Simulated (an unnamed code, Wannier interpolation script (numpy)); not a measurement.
## Strain and the Hall conductivities of CdAg

Aim: follow the Hall conductivities of CdAg as the cell is strained.

Method: PBEsol, plane waves, spinors with spin–orbit coupling; Wannier interpolation on the unnamed code's states.

## 1. The starting structure

Symmetry: Amm2, No. 38, orthorhombic system. Conventional cell: a = 4.760 Å, b = 2.951 Å, c = 5.400 Å, α = 90.00°, β = 90.00°, γ = 90.00°. Cd has 6 Ag at 2.94 to 2.96 Å and 6 Cd at 2.95 to 3.08 Å nearest. Ag has 6 Cd at 2.94 to 2.96 Å and 6 Ag at 2.95 to 3.08 Å nearest. Farther neighbours are not listed.

As a file:

```cif
data_structure
_symmetry_space_group_name_H-M 'Amm2'
_symmetry_Int_Tables_number 38
_cell_length_a 4.7595
_cell_length_b 2.9508
_cell_length_c 5.4004
_cell_angle_alpha 90.000
_cell_angle_beta 90.000
_cell_angle_gamma 90.000
_cell_volume 75.85
loop_
_atom_site_label
_atom_site_type_symbol
_atom_site_symmetry_multiplicity
_atom_site_Wyckoff_symbol
_atom_site_fract_x
_atom_site_fract_y
_atom_site_fract_z
_atom_site_occupancy
Cd1 Cd 2 b 0.50000 0.50000 0.16056 1
Ag1 Ag 2 a 0.00000 0.00000 0.33944 1
```

The cell is taken from the Materials Project. The cell comes from a database of computed structures and need not be a phase that has been made.

## 2. SCF on spinors, the unnamed code

A spin Hall current needs spin–orbit coupling here, so the states are spinors from the start. The run fixes the density and the energy scale for the windows of the Wannier step. A path through the zone is solved too, as a test for the model.

input.yaml reads:

```yaml
crystal:
  lattice:
    - [4.75954147, 0.0, 0.0]
    - [0.0, 1.47539516, 2.70021891]
    - [0.0, -1.47539516, 2.70021891]
  atoms:
    - { symbol: Cd, position: [0.5, 0.66055845, 0.66055845] }
    - { symbol: Ag, position: [0.0, 0.33944155, 0.33944155] }
kpoints:
  mp_grid: { grid: [5, 8, 8] }
  band_path:
    path:
      - [0.0, 0.0, 0.0]
      - [0.0, 0.5, 0.5]
      - [0.0, 0.6753622105, 0.3246377895]
      - [0.0, 0.3246377895, -0.3246377895]
      - [0.0, 0.0, 0.0]
      - [0.5, 0.0, 0.0]
    npoints: 15
scf:
  occupations: { method: fermi_dirac, width: 0.05 }
  n_extra_bands: 15
  max_iter: 120
hamiltonian:
  xc: pbesol
magnetization:
  noncollinear: true
  spin_orbit: true
output:
  write_bands: true
  eigenvalues: true
checkpoint:
  write: ck
```

Run with:

```sh
dft run input.yaml --threads 4 --pin off --max-ram 9216MiB --backend cpu --events-out ev --progress --plain --runs-dir out
```

Numbers of over 12 decimals in the logs are rounded to 6 here.

Output:

```text
scf.n_extra_bands = 15 over 39 filled bands (N_el = 39.0): the run solves 54 bands
Engine: dft, x86_64-unknown-linux-gnu
Pseudopotentials: kind: paw_fr
Pseudopotential: Cd, paw_fr, valence charge 20, recommended cutoff 420 eV (normal), Cd.paw#standard-fr
Pseudopotential: Ag, paw_fr, valence charge 19, recommended cutoff 420 eV (normal), Ag.paw#standard-fr
Functional definition: PBEsol
[...]
k-point 0: bands = [... 35 lower, 11.9862, 12.2515, 12.2515, 14.6472, 14.6472, 17.6022, 17.6022, 28.7813, ... 11 higher]
  k-point 1: bands = [... 35 lower, 11.7574, 12.1239, 12.1287, 15.4911, 15.4917, 17.7471, 17.7472, 27.1528, ... 11 higher]
  k-point 2: bands = [... 35 lower, 11.9209, 12.1301, 12.1311, 17.3215, 17.3219, 18.2949, 18.2951, 22.6640, ... 11 higher]
  k-point 62: bands = [... 35 lower, 12.7061, 14.4339, 14.4704, 15.2114, 15.2224, 17.3257, 17.3648, 18.4874, ... 11 higher]
[key lines of the parts left out:]
SCF converged after 9 iterations
Magnetization: |M| = 0.0000 μB,  M = (+0.0000, +0.0000, +0.0000) μB
Free energy (F): -15711.320486 eV
Fermi energy:    16.132415 eV
```

Wall time 7.5 s (4 threads of Intel Xeon Gold 6455B (Sapphire Rapids), shared host); peak memory 0.68 GiB; 26 s of CPU time.

This step gave:

```yaml
fermi_energy: 16.13 eV
```

The run, held to time reversal, converged; its Fermi energy lies at 16.13 eV on this program's zero.

## 3. Wannier functions

The dense sums are done on a tight-binding model made from this coarse mesh. The frozen window covers the Fermi energy, where the model has to be best; the outer window reaches high to give the trial orbitals states to project on.

Trial orbitals: Cd 5s, Cd 5p, Cd 4d, Ag 5s, Ag 5p and Ag 4d (36 spinor functions). The windows are counted from the Fermi energy of the run before: outer to 35.0 eV above it, frozen to 3.0 eV.

input.yaml, the sections that differ from step 2:

```yaml
kpoints:
  mp_grid: { grid: [5, 8, 8] }
checkpoint:
  read: ck
output:
  wannier:
    kmesh: [3, 5, 5]
    projections:
      - { species: Cd, l: s, shell: 5 }
      - { species: Cd, l: p, shell: 5 }
      - { species: Cd, l: d, shell: 4 }
      - { species: Ag, l: s, shell: 5 }
      - { species: Ag, l: p, shell: 5 }
      - { species: Ag, l: d, shell: 4 }
    seedname: w
    disentanglement: { window: [6.04, 51.12], frozen_window: [6.04, 19.13] }
# crystal, scf, hamiltonian, magnetization: as in step 2
```

Output:

```text
Cd: the file doesn't list 5p, so it is added from the neutral free atom; the dataset's partial waves leave at most 1.4e-2 of an orbital's norm unspanned inside its sphere
Ag: the file doesn't list 5p, so it is added from the neutral free atom; the dataset's partial waves leave at most 1.1e-2 of an orbital's norm unspanned inside its sphere
[...]
Crystal: 2 atoms, lattice volume = 37.923 Å³
[...]
k-point 0: bands = [... 35 lower, 11.9861, 12.2514, 12.2514, 14.6472, 14.6472, 17.6021, 17.6021, 28.7813, ... 11 higher]
  k-point 1: bands = [... 35 lower, 11.7573, 12.1238, 12.1286, 15.4911, 15.4917, 17.7471, 17.7472, 27.1528, ... 11 higher]
  k-point 2: bands = [... 35 lower, 11.9208, 12.1300, 12.1310, 17.3214, 17.3218, 18.2949, 18.2950, 22.6640, ... 11 higher]
  k-point 62: bands = [... 35 lower, 12.7060, 14.4339, 14.4704, 15.2113, 15.2224, 17.3257, 17.3648, 18.4873, ... 11 higher]
[key lines of the parts left out:]
SCF converged after 3 iterations
Magnetization: |M| = 0.0000 μB,  M = (+0.0000, +0.0000, +0.0000) μB
Free energy (F): -15711.320486 eV
Fermi energy:    16.132400 eV
```

Wall time 14 s (4 threads); peak memory 0.84 GiB; 45 s of CPU time.

The run wrote the overlaps, projections and energies for the next step.

## 4. Berry-phase sums

The spin Berry curvature peaks sharply where spin–orbit coupling splits states near the Fermi energy, so the sum is repeated on finer meshes, and a temperature smooths the occupation step.

A script picks the subspace from the projections, lowers the spread by a short descent, and takes spin and orbital operators from the orthonormalised projections. Pairs of states closer than 0.02 eV are damped in the spin and orbital sums (the key broadening serves the optics alone). Meshes are rounded to multiples of the Wannier mesh, and the results are averaged over the point group, which imposes its zeros and equalities. The tops of the windows are set anew from the energies on the Wannier mesh. 

berry.in reads:

```
seed = w
model = projections
fermi_energy = 16.13242
temperature = 300
threads = 4
electrons = 23
meshes = 12 20 20  27 45 45  39 65 65
reduce_mesh = true
outer_window = 6.04 50.80
frozen_window = 6.04 19.13
subspace_iterations = 15
spread_steps = 150
start = atomic
broadening = 0.1
plane = -0.0 -0.5 -0.5  0 1 0  0 0 1
plane_points = 61
node_window = 0.2
node_mesh = 14
bands_file = bands.tsv
path = 0 0 0  0 0.5 0.5  0 0.67536221 0.32463779  0 0.32463779 -0.32463779  0 0 0  0.5 0 0
check_window = 1.5
```

Run with:

```sh
python berry.py berry.in
```

Output:

```text
Wannier interpolation of Berry-phase quantities

 bands 92, functions 36, k-points 75 (3 5 5), neighbours 8
 states in the outer window: 66 to 74; frozen: 24 to 26
 subspace: Omega_I = 25.6764 A^2 after 15 iterations; least singular value of the projections 1.08e-01; spread descent 150 steps; share on the trial orbitals 0.9917
 total spread 33.4346 A^2
   n      centre (A)                     spread (A^2)
   1    2.5827    0.5840    3.1768     1.1442
   2    2.7514   -0.4554    3.1938     1.1460
   3    2.6316    0.1427    4.2176     1.0968
   4    2.7093   -0.1000    4.1608     1.0965
   5    1.8993    0.0264    3.2823     1.0669
   6    1.8927   -0.2077    3.2476     1.0871
[...]
sums are averaged over 8 operations of the point group (4 with time reversal)
 Fermi level of the model for 23 electrons at 300 K: 15.9667 eV (-166 meV from the typed one)

 bands on the path within 1.5 eV of the Fermi level: miss against the run's own, r.m.s. 84.1 meV, largest 259 meV (306 levels)
 model ready after 18 s

 anomalous Hall conductivity at the Fermi level (S/cm)
   mesh            T = 0: yz          zx          xy    |  T: yz          zx          xy       seconds   points summed
   12   20   20          0.0         0.0         0.0  |         0.0         0.0         0.0       3.2      4800
   27   45   45          0.0         0.0         0.0  |         0.0         0.0         0.0       7.3      9375
   39   65   65          0.0         0.0         0.0  |         0.0         0.0         0.0      19.2     25725
 mesh 12 20 20: spin Hall z:xy x:yz y:zx     -35.0      35.1      25.5; orbital    -289.4    -661.8    -549.6; Nernst   0.000   0.000   0.000
 mesh 27 45 45: spin Hall z:xy x:yz y:zx     -22.7      42.5      29.7; orbital    -246.1    -532.2    -547.5; Nernst   0.000   0.000   0.000
 mesh 39 65 65: spin Hall z:xy x:yz y:zx      13.6       6.0     -28.8; orbital    -247.4    -599.2    -548.1; Nernst   0.000   0.000   0.000
 largest part removed by the averaging on the shifted mesh 12 20 20 (noise of model and mesh): ahc 175, shc 134, ohc 30

 at the Fermi level, T = 300 K: states below 22.999, density of states 0.614 /eV a cell
[...]
plasma energies xx yy zz (eV):    8.742    8.905    8.861
[...]
spin Hall conductivity ((hbar/e) S/cm); rows current, columns field
   x         0.0        0.0        0.0
             0.0        0.0        6.0
             0.0      -64.6        0.0
   y         0.0        0.0       17.0
             0.0        0.0        0.0
           -28.8        0.0        0.0
   z         0.0       13.6        0.0
           -35.6        0.0        0.0
             0.0        0.0        0.0
 orbital (atom-centred) Hall conductivity ((hbar/e) S/cm); rows current, columns field
   x         0.0        0.0        0.0
             0.0        0.0     -599.2
             0.0      741.5        0.0
   y         0.0        0.0      244.5
             0.0        0.0        0.0
          -548.1        0.0        0.0
   z         0.0     -247.4        0.0
           485.1        0.0        0.0
             0.0        0.0        0.0
 Berry curvature dipole D_ab:   0.0000  -0.0271   0.0000   0.1273   0.0000   0.0000   0.0000   0.0000   0.0000

[...]
curvature map on 61 x 61 points: largest |Omega| x y z (A^2)      237.5       65.4      102.7

 touching points of neighbouring bands within 0.2 eV: 1 found (1 s; the search isn't exhaustive)
    k (fractional)              lower band  E-EF (eV)  Chern number
  -0.4207  -0.0137   0.4898       23      -0.166 line or unresolved

 done after 53 s
```

Elapsed: 54 s, on 4 threads; peak memory 0.43 GiB; 2.5 min of CPU time.

The model misses the run's bands near the Fermi energy by more than 50 meV r.m.s. or 400 meV, so its sums are not taken as properties.

This step gave:

- least singular value of the projections: 0.1080
- miss along the path near the Fermi energy, r.m.s.: 0.08411 eV
- miss along the path near the Fermi energy, largest: 0.2591 eV

## 5. The state with spin–orbit coupling, the unnamed code

The cell is changed (axial strain +0.080, counted from the unstrained cell), and the chain is run anew.

The cell differs from the one that the last finished run ended in (a 4.760 → 4.580 Å, b 3.077 → 3.243 Å, c 3.077 → 3.243 Å, α 57.3 → 51.9°).

input.yaml, the sections that differ from step 3:

```yaml
crystal:
  lattice:
    - [4.57987091, 0.0, 0.0]
    - [0.0, 1.41969965, 2.91623642]
    - [0.0, -1.41969965, 2.91623642]
  atoms:
    - { symbol: Cd, position: [0.5, 0.66055845, 0.66055845] }
    - { symbol: Ag, position: [0.0, 0.33944155, 0.33944155] }
kpoints:
  mp_grid: { grid: [5, 8, 8] }
  band_path:
    path:
      - [0.0, 0.0, 0.0]
      - [0.0, 0.5, 0.5]
      - [0.0, 0.6907501166, 0.3092498834]
      - [0.0, 0.3092498834, -0.3092498834]
      - [0.0, 0.0, 0.0]
      - [0.5, 0.0, 0.0]
    npoints: 15
output:
  write_bands: true
  eigenvalues: true
checkpoint:
  write: ck
# scf, hamiltonian, magnetization: as in step 3
```

Run with:

```sh
dft run input.yaml --threads 4 --pin off --max-ram 9216MiB --backend cpu --events-out ev --progress --plain --runs-dir out
```

Output:

```text
[...]
Crystal: 2 atoms, lattice volume = 37.923 Å³
Basis set: ecut = 420 eV, 755 PW (Γ)
Bands: 54, of which v1, the nominal top of the filled ones, is band 39 counted from 1 (38 counted from 0)
Symmetry: 4 space group operations + 4 with time reversal
[...]
k-points: 63 of 320 (time reversal used)
Projection manifold: j_resolved (fully-relativistic pseudo-atomic orbitals)
[...]
k-point 0: bands = [... 35 lower, 11.8710, 12.2193, 12.2193, 15.0822, 15.0822, 18.3734, 18.3734, 26.0607, ... 11 higher]
  k-point 1: bands = [... 35 lower, 11.7767, 12.0158, 12.0214, 15.9328, 15.9357, 18.5243, 18.5257, 25.3807, ... 11 higher]
  k-point 2: bands = [... 35 lower, 11.7890, 11.9732, 11.9763, 17.8236, 17.8257, 19.0799, 19.0814, 23.0257, ... 11 higher]
  k-point 62: bands = [... 35 lower, 12.5286, 14.0288, 14.0340, 14.5518, 14.5567, 16.7259, 16.7417, 17.6120, ... 11 higher]
[key lines of the parts left out:]
SCF converged after 9 iterations
Magnetization: |M| = 0.0000 μB,  M = (+0.0000, +0.0000, +0.0000) μB
Free energy (F): -15711.302171 eV
Fermi energy:    16.048605 eV
```

Run time: 7.8 s. Hardware: 4 threads; peak memory 0.67 GiB.

Read from the output:

```
Fermi energy : 16.05 eV
```

The run, held to time reversal, converged; its Fermi energy lies at 16.05 eV on this program's zero.

## 6. Overlaps and projections

The Wannier step is made anew for this run.

Trial orbitals: Cd 5s, Cd 5p, Cd 4d, Ag 5s, Ag 5p and Ag 4d (36 spinor functions). The windows are counted from the Fermi energy of the run before: outer to 35.0 eV above it, frozen to 3.0 eV.

input.yaml, the sections that differ from step 5:

```yaml
kpoints:
  mp_grid: { grid: [5, 8, 8] }
checkpoint:
  read: ck
output:
  wannier:
    kmesh: [3, 5, 5]
    projections:
      - { species: Cd, l: s, shell: 5 }
      - { species: Cd, l: p, shell: 5 }
      - { species: Cd, l: d, shell: 4 }
      - { species: Ag, l: s, shell: 5 }
      - { species: Ag, l: p, shell: 5 }
      - { species: Ag, l: d, shell: 4 }
    seedname: w
    disentanglement: { window: [5.98, 51.04], frozen_window: [5.98, 19.05] }
# crystal, scf, hamiltonian, magnetization: as in step 5
```

Output:

```text
[...]
Crystal: 2 atoms, lattice volume = 37.923 Å³
Basis set: ecut = 420 eV, 755 PW (Γ)
Bands: 54, of which v1, the nominal top of the filled ones, is band 39 counted from 1 (38 counted from 0)
Symmetry: 4 space group operations + 4 with time reversal
[...]
k-points: 63 of 320 (time reversal used)
Projection manifold: j_resolved (fully-relativistic pseudo-atomic orbitals)
[...]
k-point 0: bands = [... 35 lower, 11.8709, 12.2192, 12.2192, 15.0822, 15.0822, 18.3734, 18.3734, 26.0607, ... 11 higher]
  k-point 1: bands = [... 35 lower, 11.7767, 12.0157, 12.0213, 15.9328, 15.9357, 18.5243, 18.5256, 25.3807, ... 11 higher]
  k-point 2: bands = [... 35 lower, 11.7889, 11.9731, 11.9762, 17.8236, 17.8257, 19.0799, 19.0813, 23.0257, ... 11 higher]
  k-point 62: bands = [... 35 lower, 12.5285, 14.0289, 14.0340, 14.5518, 14.5567, 16.7258, 16.7417, 17.6120, ... 11 higher]
[key lines of the parts left out:]
SCF converged after 3 iterations
Magnetization: |M| = 0.0000 μB,  M = (+0.0000, +0.0000, +0.0000) μB
Free energy (F): -15711.302171 eV
Fermi energy:    16.048592 eV
```

Wall time 14 s (4 threads); peak memory 0.84 GiB.

The run wrote the overlaps, projections and energies for the next step.

## 7. Sums over the zone

The script again builds its own model from the overlaps and sums it.

berry.in reads:

```
seed = w
model = projections
fermi_energy = 16.04860
temperature = 300
threads = 4
electrons = 23
meshes = 12 20 20  24 40 40  36 60 60
reduce_mesh = true
outer_window = 5.98 50.27
frozen_window = 5.98 19.05
subspace_iterations = 15
spread_steps = 150
start = atomic
broadening = 0.05
plane = -0.5 -0.5 -0.0  1 0 0  0 1 0
plane_points = 61
node_window = 0.2
node_mesh = 14
bands_file = bands.tsv
path = 0 0 0  0 0.5 0.5  0 0.69075012 0.30924988  0 0.30924988 -0.30924988  0 0 0  0.5 0 0
check_window = 1.5
```

Run with:

```sh
python berry.py berry.in
```

Output:

```text
Wannier interpolation of Berry-phase quantities

 bands 88, functions 36, k-points 75 (3 5 5), neighbours 8
 states in the outer window: 64 to 70; frozen: 22 to 28
 subspace: Omega_I = 25.8741 A^2 after 15 iterations; least singular value of the projections 1.02e-01; spread descent 150 steps; share on the trial orbitals 0.9912
 total spread 33.4880 A^2
   n      centre (A)                     spread (A^2)
   1    2.0856    0.5626    3.4585     1.1681
   2    2.0741   -0.5923    3.4901     1.1412
   3    2.2419    0.1577    4.6238     1.0923
   4    2.2420   -0.1483    4.6152     1.0955
   5    2.8529    0.0059    3.5844     1.0794
   6    2.9199   -0.0367    3.6809     1.2952
[...]
sums are averaged over 8 operations of the point group (4 with time reversal)
 Fermi level of the model for 23 electrons at 300 K: 16.0284 eV (-20 meV from the typed one)

 bands on the path within 1.5 eV of the Fermi level: miss against the run's own, r.m.s. 57.5 meV, largest 198 meV (300 levels)
 model ready after 21 s

 anomalous Hall conductivity at the Fermi level (S/cm)
   mesh            T = 0: yz          zx          xy    |  T: yz          zx          xy       seconds   points summed
   12   20   20          0.0         0.0         0.0  |         0.0         0.0         0.0       3.8      4800
   24   40   40          0.0         0.0         0.0  |         0.0         0.0         0.0       5.9      7875
   36   60   60          0.0         0.0         0.0  |         0.0         0.0         0.0      16.5     22575
 mesh 12 20 20: spin Hall z:xy x:yz y:zx      -6.5      64.9     -24.7; orbital    -289.0    -338.5    -598.1; Nernst   0.000   0.000   0.000
 mesh 24 40 40: spin Hall z:xy x:yz y:zx      -8.4     205.6    -161.7; orbital    -297.6    -286.0    -604.0; Nernst   0.000   0.000   0.000
 mesh 36 60 60: spin Hall z:xy x:yz y:zx     -13.0     136.7    -140.2; orbital    -263.8    -304.3    -604.0; Nernst   0.000   0.000   0.000
 largest part removed by the averaging on the shifted mesh 12 20 20 (noise of model and mesh): ahc 60, shc 49, ohc 20

 at the Fermi level, T = 300 K: states below 22.999, density of states 0.575 /eV a cell
[...]
plasma energies xx yy zz (eV):    8.673    8.597    8.236
[...]
spin Hall conductivity ((hbar/e) S/cm); rows current, columns field
   x         0.0        0.0        0.0
             0.0        0.0      136.7
             0.0       17.1        0.0
   y         0.0        0.0       38.6
             0.0        0.0        0.0
          -140.2        0.0        0.0
   z         0.0      -13.0        0.0
            16.4        0.0        0.0
             0.0        0.0        0.0
 orbital (atom-centred) Hall conductivity ((hbar/e) S/cm); rows current, columns field
   x         0.0        0.0        0.0
             0.0        0.0     -304.3
             0.0      518.8        0.0
   y         0.0        0.0      260.5
             0.0        0.0        0.0
          -604.0        0.0        0.0
   z         0.0     -263.8        0.0
           504.4        0.0        0.0
             0.0        0.0        0.0
 Berry curvature dipole D_ab:   0.0000   0.0330   0.0000  -0.0071   0.0000   0.0000   0.0000   0.0000   0.0000

[...]
curvature map on 61 x 61 points: largest |Omega| x y z (A^2)       34.8       30.2       65.8

 touching points of neighbouring bands within 0.2 eV: 2 found (1 s; the search isn't exhaustive)
    k (fractional)              lower band  E-EF (eV)  Chern number
  -0.0103   0.0367  -0.4527       23      -0.028 line or unresolved
   0.3140  -0.0148   0.4710       23      -0.049 line or unresolved

 done after 53 s
```

Elapsed: 53 s, on 4 threads; peak memory 0.42 GiB; 2.4 min of CPU time.

The model misses the run's bands near the Fermi energy by more than 50 meV r.m.s. or 400 meV, so its sums are not taken as properties.

Numbers from this step:

| Property | Result |
| --- | --- |
| least singular value of the projections | 0.1023 |
| miss along the path near the Fermi energy, r.m.s. | 0.05747 eV |
| miss along the path near the Fermi energy, largest | 0.1976 eV |

[end of part 1 of 2]

[Logs and program files are shortened in this print: banners, set-up blocks, solver, clock and traceback lines can be left out without a mark of their own.]

[Logs are printed without paths, hosts, clocks, repeated set-up lines and the standing remarks that a program may print on its own settings, such as how far it seeks lower states.]

[Hosts, paths, dates, database ids (printed as entryN), source tags and the programs' standing remarks are cut or masked in the printed files.]

[Where a cell is said to come from a database of computed structures, the database is the Materials Project.]

[Lattice constants of own cells that a recipe calls measured were typed without a cited source.]
